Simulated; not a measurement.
# GdSi2Rh2: parallel and opposed starts

Aim: find out whether GdSi2Rh2 carries moments, and which collinear order costs least.

Program: an electronic-structure code. Level of theory: PBE with U = 6 eV on Gd f; plane-wave spin-polarised DFT, collinear, PAW, self-consistent single point; PAW set soft_1. Results are calculated unless marked as measured.

## Step 1: The starting structure

The structure is tetragonal, space group I4/mmm (No. 139). Conventional cell: a = 4.054 Å, b = 4.054 Å, c = 10.013 Å, α = 90.00°, β = 90.00°, γ = 90.00°. Gd has 10 Si at 3.12 to 3.77 Å and 8 Rh at 3.22 Å nearest. Nearest to Si lie 4 Rh at 2.39 Å and 1 Si at 2.47 Å and 5 Gd at 3.12 to 3.77 Å. Nearest to Rh lie 4 Si at 2.39 Å and 4 Rh at 2.87 Å and 4 Gd at 3.22 Å. Farther neighbours are not listed.

## Step 2: Order 1, typed as ferro +

The density is converged from the given moments; the state reached depends on that start.

All moments start parallel, the simplest order.

input.yaml

```yaml
crystal:
  lattice:
    - [-2.02712119, 2.02712119, 5.00636848]
    - [2.02712119, -2.02712119, 5.00636848]
    - [2.02712119, 2.02712119, -5.00636848]
  atoms:
    - { symbol: Gd, position: [0.0, 0.0, 0.0], spin: 7.0 }
    - { symbol: Si, position: [0.62313372, 0.62313372, 0.0] }
    - { symbol: Si, position: [0.37686628, 0.37686628, 0.0] }
    - { symbol: Rh, position: [0.75, 0.25, 0.5] }
    - { symbol: Rh, position: [0.25, 0.75, 0.5] }
magnetization:
  spin_polarized: true
kpoints:
  mp_grid: { grid: [10, 10, 10] }
hamiltonian:
  xc: pbe
  hubbard: { sites: [{ species: Gd, l: f, u_eff: 6.0 }] }
  pseudopotentials: { kind: paw, paw: { folder: soft_1 } }
scf:
  occupations: { method: fermi_dirac, width: 0.05 }
  lower_state_search: "off"
checkpoint:
  write: ground.run
  compress: false
  write_wavefunctions: false
  write_every: 100000
```

Launch:

```sh
$ dft run input.yaml --threads 4 --pin off --max-ram 8192MiB --backend cpu --events-out ev --progress --plain --runs-dir out
```

Numbers of over 12 decimals in the logs are rounded to 6 here.

Output:

```text
basis.fft_grid_basis auto: the FFT boxes are laid along the combinations [[1, 0, 1], [0, 1, 1], [0, 0, 1]] of the cell's own vectors, 4.054, 4.054 and 5.769 Å long. The dense box has 30×30×40 points. Along the cell's own vectors, as sized, it would have 40×40×40, 1.78 times as many. Of the 16 symmetry operations that the crystal satisfies within crystal.symmetry.tolerance (time reversal apart; of a slab, those that k [...]
Gd: projections on atomic orbitals take those of the free atom [Kr 4d10] 4f7 5s2 5p6 5d1 6s2, of charge +0.00 (hamiltonian.pseudopotentials.projection_atoms); the dataset's partial waves leave at most 9.8e-5 of an orbital's norm unspanned inside its sphere
Si: projections on atomic orbitals take those of the free atom [Ne] 3s2 3p2, of charge +0.00 (hamiltonian.pseudopotentials.projection_atoms); the dataset's partial waves leave at most 4.7e-8 of an orbital's norm unspanned inside its sphere
Rh: projections on atomic orbitals take those of the free atom [Ar 3d10] 4s2 4p6 4d8 5s1, of charge +0.00 (hamiltonian.pseudopotentials.projection_atoms); the dataset's partial waves leave at most 8.6e-6 of an orbital's norm unspanned inside its sphere
Engine: dft, aarch64-unknown-linux-gnu
Pseudopotentials: kind: paw
Pseudopotential: Gd, paw, valence charge 18, recommended cutoff 420 eV (normal), soft_1/Gd.paw
Pseudopotential: Si, paw, valence charge 4, recommended cutoff 420 eV (normal), soft_1/Si.paw
Pseudopotential: Rh, paw, valence charge 17, recommended cutoff 420 eV (normal), soft_1/Rh.paw
Functional definition: PBE
  parameter kappa = 0.804
  parameter beta = 0.066725
  exchange = pbe_x(kappa = kappa, mu = beta*pi^2/3)
  correlation = pbe_c(beta = beta)
Crystal: 5 atoms, lattice volume = 82.289 Å³
Basis set: ecut = 420 eV, 1629 PW (Γ), FFT grids on a1+a3, a2+a3, a3
Bands: 41, of which v1, the nominal top of the filled ones, is band 30 counted from 1 (29 counted from 0)
Symmetry: 16 space group operations
Space group: I4/mmm (ITA 139), of the structure as read, at distance tolerance 4.3e-5 Å
Magnetic group: BNS 139.531 (UNI 1191), of the structure as read, at distance tolerance 4.3e-5 Å
k-points: 102 of 1000
Non-local potential: Gd, projectors of the file, l = 0: 3, l = 1: 2, l = 2: 2, l = 3: 3
Non-local potential: Si, projectors of the file, l = 0: 2, l = 1: 2, l = 2: 1
Non-local potential: Rh, projectors of the file, l = 0: 3, l = 1: 2, l = 2: 2, l = 3: 1
PAW form: soft (Blöchl's): semilocal exchange-correlation on the pseudo side does not see the compensation charge
PAW one-centre angular grid: Gd, 590 points (default); XC on 64 Gauss nodes
PAW one-centre angular grid: Si, 110 points (default); XC on 64 Gauss nodes
PAW one-centre angular grid: Rh, 590 points (default); XC on 64 Gauss nodes
Initial density: superposition of atomic densities (chi_scale 0.1, normalization cell, long waves kept (reshape's long-wave potential 0.00 eV rms))
Starting moments: Σ|m| = 7 μB on 1 of 5 sites
Initial wavefunctions: pseudopotential atomic-orbital guess
Functional: x = pbe(κ = 0.804, μ = 0.219515), c = pbe(β = 0.066725)
SCF iter   1: F=—  HF=-23418.074437 eV  |F-HF|=—  |Δ(HF+E_count)|=         —  Δρ=1.97e-1 (↑1.70e-1 ↓1.97e-1)  dr2=3.89e1  dr2_m=2.00e1  M=7.544 μB ∫|m|=7.742 μB  β_m=1.00  ethr=3.10e-3  ⟨swp⟩=6.7  Hψ=33902  notcnv=0  defer=1
preconditioner: auto → Kerker (q_TF=auto, 2.588 Å⁻¹)  [metal: Δε(μ)=0.007 eV  Ē_g=9.541 eV  σ=0.050 eV  W_gap=0.04  n_scr=32 (ndim 8)  ℏωp=26.5 eV  f_vac=0.000  D(μ)=2.86/eV (n_scr^D=22)]
spin=Collinear: Kerker preconditioning applied to the charge; magnetization (m = ρ↑ − ρ↓) channel mixes plain (no charge-response kernel on spin).
SCF iter   2: F=—  HF=-23410.112406 eV  |F-HF|=—  |Δ(HF+E_count)|=    7.96e0  Δρ=3.65e-2 (↑2.72e-2 ↓3.65e-2)  dr2=3.77e0  dr2_m=1.20e-1  M=7.274 μB ∫|m|=7.415 μB  β_m=0.30  ethr=3.10e-3  ⟨swp⟩=3.3  Hψ=19400  notcnv=0  defer=298
SCF iter   3: F=—  HF=-23412.842403 eV  |F-HF|=—  |Δ(HF+E_count)|=    2.73e0  Δρ=1.71e-2 (↑1.17e-2 ↓1.71e-2)  dr2=2.34e-1  dr2_m=6.42e-2  M=7.280 μB ∫|m|=7.374 μB  β_m=0.30  ethr=3.10e-3  ⟨swp⟩=2.2  Hψ=15523  notcnv=0  defer=523
SCF iter   4: F=—  HF=-23414.306403 eV  |F-HF|=—  |Δ(HF+E_count)|=    1.46e0  Δρ=9.33e-3 (↑7.23e-3 ↓9.33e-3)  dr2=5.09e-2  dr2_m=3.80e-2  M=7.275 μB ∫|m|=7.356 μB  β_m=0.30  ethr=3.91e-4  ⟨swp⟩=2.7  Hψ=14960  notcnv=0  defer=537
SCF iter   5: F=—  HF=-23414.948865 eV  |F-HF|=—  |Δ(HF+E_count)|=   6.42e-1  Δρ=6.13e-3 (↑6.13e-3 ↓5.48e-3)  dr2=7.19e-3  dr2_m=2.35e-2  M=7.268 μB ∫|m|=7.344 μB  β_m=0.30  ethr=8.49e-5  ⟨swp⟩=2.5  Hψ=16070  notcnv=0  defer=537
SCF iter   6: F=—  HF=-23415.249533 eV  |F-HF|=—  |Δ(HF+E_count)|=   3.01e-1  Δρ=4.12e-3 (↑4.12e-3 ↓3.31e-3)  dr2=5.27e-4  dr2_m=1.03e-2  M=7.263 μB ∫|m|=7.335 μB  β_m=0.30  ethr=1.20e-5  ⟨swp⟩=2.5  Hψ=16361  notcnv=0  defer=539
Mixer restart at iter 6: flushing history
spin-set hold released at iteration 6 (site moments contracting): the magnetisation degrees of freedom join the quasi-Newton model from the next iteration; the mixer history was flushed
SCF iter   7: F=—  HF=-23415.399592 eV  |F-HF|=—  |Δ(HF+E_count)|=   1.50e-1  Δρ=2.95e-3 (↑2.95e-3 ↓2.10e-3)  dr2=5.43e-4  dr2_m=4.73e-3  M=7.258 μB ∫|m|=7.328 μB  β_m=0.65  ethr=8.78e-7  ⟨swp⟩=2.4  Hψ=14518  notcnv=0  defer=535
SCF iter   8: F=—  HF=-23415.549600 eV  |F-HF|=—  |Δ(HF+E_count)|=   1.50e-1  Δρ=8.98e-4 (↑8.98e-4 ↓3.12e-4)  dr2=6.92e-4  dr2_m=2.22e-4  M=7.246 μB ∫|m|=7.306 μB  β_m=0.59  ethr=8.78e-7  ⟨swp⟩=3.5  Hψ=19137  notcnv=0  defer=533
SCF iter   9: F=—  HF=-23415.549304 eV  |F-HF|=—  |Δ(HF+E_count)|=   2.96e-4  Δρ=2.26e-4 (↑2.03e-4 ↓2.26e-4)  dr2=5.28e-5  dr2_m=2.73e-5  M=7.246 μB ∫|m|=7.306 μB  β_m=0.64  ethr=8.78e-7  ⟨swp⟩=2.4  Hψ=13893  notcnv=0  defer=499
SCF iter  10: F=—  HF=-23415.549328 eV  |F-HF|=—  |Δ(HF+E_count)|=   2.44e-5  Δρ=1.19e-4 (↑1.19e-4 ↓7.49e-5)  dr2=1.36e-5  dr2_m=5.89e-6  M=7.245 μB ∫|m|=7.305 μB  β_m=0.82  ethr=8.81e-8  ⟨swp⟩=2.1  Hψ=12356  notcnv=0  defer=495
SCF iter  11: F=—  HF=-23415.549334 eV  |F-HF|=—  |Δ(HF+E_count)|=   5.51e-6  Δρ=4.95e-5 (↑4.95e-5 ↓4.87e-5)  dr2=9.49e-6  dr2_m=3.34e-7  M=7.245 μB ∫|m|=7.304 μB  β_m=0.68  ethr=2.27e-8  ⟨swp⟩=2.0  Hψ=11973  notcnv=0  defer=495
SCF iter  12: F=—  HF=-23415.549332 eV  |F-HF|=—  |Δ(HF+E_count)|=   1.99e-6  Δρ=1.49e-5 (↑1.12e-5 ↓1.49e-5)  dr2=9.13e-7  dr2_m=3.51e-8  M=7.245 μB ∫|m|=7.304 μB  β_m=0.84  ethr=1.58e-8  ⟨swp⟩=2.1  Hψ=11542  notcnv=0  defer=495
SCF iter  13: F=-23415.549332 eV  HF=-23415.549332 eV  |F-HF|=4.10e-8  |Δ(HF+E_count)|=   6.67e-8  Δρ=3.55e-6 (↑2.74e-6 ↓3.55e-6)  dr2=6.35e-8  dr2_m=4.09e-10  M=7.245 μB ∫|m|=7.303 μB  ethr=1.67e-10  ⟨swp⟩=2.0  Hψ=22776  notcnv=0
SCF 1 converged in 13 iterations: F = -23415.549332 eV  dr2 = 6.35e-8
  greatest PAW one-centre occupation: 1.000 electrons in one spin orbital (limit 2), on the Rh atom at site 4 (counted from 0), in its partial waves of l = 0
SCF converged after 13 iterations
Magnetization: 7.2448 μB (33.6224 up, 26.3776 down)
Absolute magnetization: 7.3052 μB (∫|ρ↑−ρ↓|, with the PAW one-centre terms)
Spin contamination: 0.0245 ħ² per cell (⟨S²⟩ above its minimum at these occupations)
Per-site moments (μB) at R_I (Å): [(7.094619, 1.287271), (-0.00434953, 0.986800), (-0.00434953, 0.986800), (0.00759121, 0.986800), (0.00759121, 0.986800)]
Free energy (F): -23415.549332 eV
Harris-Foulkes:  -23415.549332 eV  (|F-HF|=4.10e-8)
Internal energy: -23415.531691 eV  (E = F + TS)
E sigma→0 (E₀):  -23415.540511 eV
Entropy (-TS):   -0.017641 eV (-3.528 meV/atom)
Fermi energy:    16.090932 eV
--- Per-component energies (eV) ---
  E_band       = -295.798744
  E_kinetic    = 1523.065217
  E_local      = -6404.194294  (includes V_loc(G=0)·N_el)
  E_nonlocal   = 1086.927467
  E_hartree    = 2574.308261
  E_xc         = -738.619813
  E_vxc        = -826.948453  (∫ρ·V_xc dr)
  E_hubbard    = 0.082219  (on-site DFT+U / exact-exchange correction)
  E_vhub       = -20.893299  (the Hubbard potential's part of the band-sum identity)
  E_paw        = -14736.837608  (= ΣΔE_a)
  E_vpaw       = -802.377842  (= ΣTr[D̂ρ^β])
  E_aug_tail   = 0.000473  (compensation charges beyond the density's cutoff)
  E_ewald      = -6720.263611
  E_smearing   = -0.017641  (= −TS)
  E_closure    = -0.000000  (closes the sum)
  Σ components = -23415.549332   (vs F -23415.549332, Δ=0.00e0)
Occupation matrices written to <dir>
```

Elapsed: 27 s, on 4 threads of Arm Neoverse N1, shared host; peak memory 0.85 GiB; 1.7 min of CPU time.

In the SCF lines HF is the Harris–Foulkes energy and dr2 the Hartree energy of the density residual, in eV; the loop may stop once dr2 is under the threshold and the program's other checks hold. Hψ counts applications of the Hamiltonian.

Site moment by atom:

| atom | site moment (μB) |
| --- | --- |
| Gd1 | 7.09 |
| Si2 | 0.00 |
| Si3 | 0.00 |
| Rh4 | 0.01 |
| Rh5 | 0.01 |

The run ends ferromagnetic, with moments up to 7.09 μB.

## Step 3: Start 2: antiferro q=(0,1/2,0) +−

Wavevectors q are in fractions of the reciprocal vectors of the first cell as typed.

Opposed moments come next; the k mesh has the same density, so that energies compare.

This order needs a doubled cell of 10 atoms.

input.yaml, the sections that differ from step 2:

```yaml
crystal:
  lattice:
    - [-2.02712119, 2.02712119, 5.00636848]
    - [4.05424238, -4.05424238, 10.01273696]
    - [2.02712119, 2.02712119, -5.00636848]
  atoms:
    - { symbol: Gd, position: [0.0, 0.0, 0.0], spin: 7.0 }
    - { symbol: Gd, position: [0.0, 0.5, 0.0], spin: -7.0 }
    - { symbol: Si, position: [0.62313372, 0.31156686, 0.0] }
    - { symbol: Si, position: [0.62313372, 0.81156686, 0.0] }
    - { symbol: Si, position: [0.37686628, 0.18843314, 0.0] }
    - { symbol: Si, position: [0.37686628, 0.68843314, 0.0] }
    - { symbol: Rh, position: [0.75, 0.125, 0.5] }
    - { symbol: Rh, position: [0.75, 0.625, 0.5] }
    - { symbol: Rh, position: [0.25, 0.375, 0.5] }
    - { symbol: Rh, position: [0.25, 0.875, 0.5] }
kpoints:
  mp_grid: { grid: [10, 5, 10] }
output:
  write_density: true
  write_potential: true
  elf: true
  volumetric_format: npy
# magnetization, hamiltonian, scf, checkpoint: as in step 2
```

Output:

```text
[...]
Crystal: 10 atoms, lattice volume = 164.578 Å³
Basis set: ecut = 420 eV, 3227 PW (Γ)
Bands: 81, of which v1, the nominal top of the filled ones, is band 60 counted from 1 (59 counted from 0)
Symmetry: 4 space group operations
[...]
k-points: 141 of 500
[...]
Starting moments: Σ|m| = 14 μB on 2 of 10 sites
Starting magnetic order: antiferromagnet; a translation exchanges its spin sublattices: spin-degenerate at every k-point
[...]
SCF iter   1: F=—  HF=-46836.290142 eV  |F-HF|=—  |Δ(HF+E_count)|=         —  Δρ=1.84e-1 (↑1.84e-1 ↓1.84e-1)  dr2=7.93e1  dr2_m=3.99e1  M=0.000 μB ∫|m|=15.695 μB  β_m=1.00  ethr=3.10e-3  ⟨swp⟩=6.5  Hψ=46909  notcnv=0  defer=74
[...]
SCF iter  14: F=-46831.094100 eV  HF=-46831.094100 eV  |F-HF|=5.51e-9  |Δ(HF+E_count)|=   2.43e-8  Δρ=6.73e-7 (↑6.73e-7 ↓6.73e-7)  dr2=8.00e-9  dr2_m=7.21e-11  M=0.000 μB ∫|m|=14.528 μB  ethr=8.33e-11  ⟨swp⟩=12.4  Hψ=49677  notcnv=0
SCF 1 converged in 14 iterations: F = -46831.094100 eV  dr2 = 8.00e-9
[...]
SCF converged after 14 iterations
Magnetization: 0.0000 μB (60.0000 up, 60.0000 down)
Absolute magnetization: 14.5357 μB (∫|ρ↑−ρ↓|, with the PAW one-centre terms)
[...]
Per-site moments (μB) at R_I (Å): [(7.083809, 1.287271), (-7.083809, 1.287271), (0.0014922, 0.986800), (-0.0014922, 0.986800), (-0.0014922, 0.986800), (0.0014922, 0.986800), (-0.00748214, 0.986800), (0.00748214, 0.986800), (0.00748214, 0.986800), (-0.00748214, 0.986800)]
Free energy (F): -46831.094100 eV
[...]
Internal energy: -46831.052750 eV  (E = F + TS)
E sigma→0 (E₀):  -46831.073425 eV
Entropy (-TS):   -0.041350 eV (-4.135 meV/atom)
Fermi energy:    16.073845 eV
[...]
--- Band table (eV; the first three rows and the last of 282) ---
  k-point 0 ↑: bands = [... 56 lower, 14.7860, 15.1830, 15.1947, 15.5362, 15.9485, 16.0674, 18.0191, 18.0271, ... 17 higher]
  k-point 1 ↑: bands = [... 56 lower, 14.6428, 14.8300, 15.2132, 15.4775, 16.0328, 16.4029, 17.1150, 17.3577, ... 17 higher]
  k-point 2 ↑: bands = [... 56 lower, 14.2626, 15.2557, 15.3270, 15.4404, 16.0562, 16.3789, 16.6880, 16.9015, ... 17 higher]
  k-point 140 ↓: bands = [... 56 lower, 14.7499, 16.0221, 16.1777, 16.4301, 16.6540, 17.2676, 17.6021, 18.1013, ... 17 higher]
Occupation matrices written to <dir>
```

Wall time 92 s (4 threads); peak memory 2.8 GiB.

Site moment by atom:

| atom | site moment (μB) |
| --- | --- |
| Gd1 | 7.08 |
| Gd2 | -7.08 |
| Si3 | 0.00 |
| Si4 | 0.00 |
| Si5 | 0.00 |
| Si6 | 0.00 |
| Rh7 | -0.01 |
| Rh8 | 0.01 |
| Rh9 | 0.01 |
| Rh10 | -0.01 |

The run ends antiferromagnetic, with moments up to 7.08 μB, 0.456 meV an atom above the first run in free energy.

(Continued in part 2 of 2.)

[Logs and program files are shortened in this print: banners, set-up blocks, solver, clock and traceback lines can be left out without a mark of their own.]

[Logs are printed without paths, hosts, clocks, repeated set-up lines and the standing remarks that a program may print on its own settings, such as how far it seeks lower states.]

[Hosts, paths, dates, database ids (printed as entryN), source tags and the programs' standing remarks are cut or masked in the printed files.]

[Where a cell is said to come from a database of computed structures, the database is the Materials Project.]
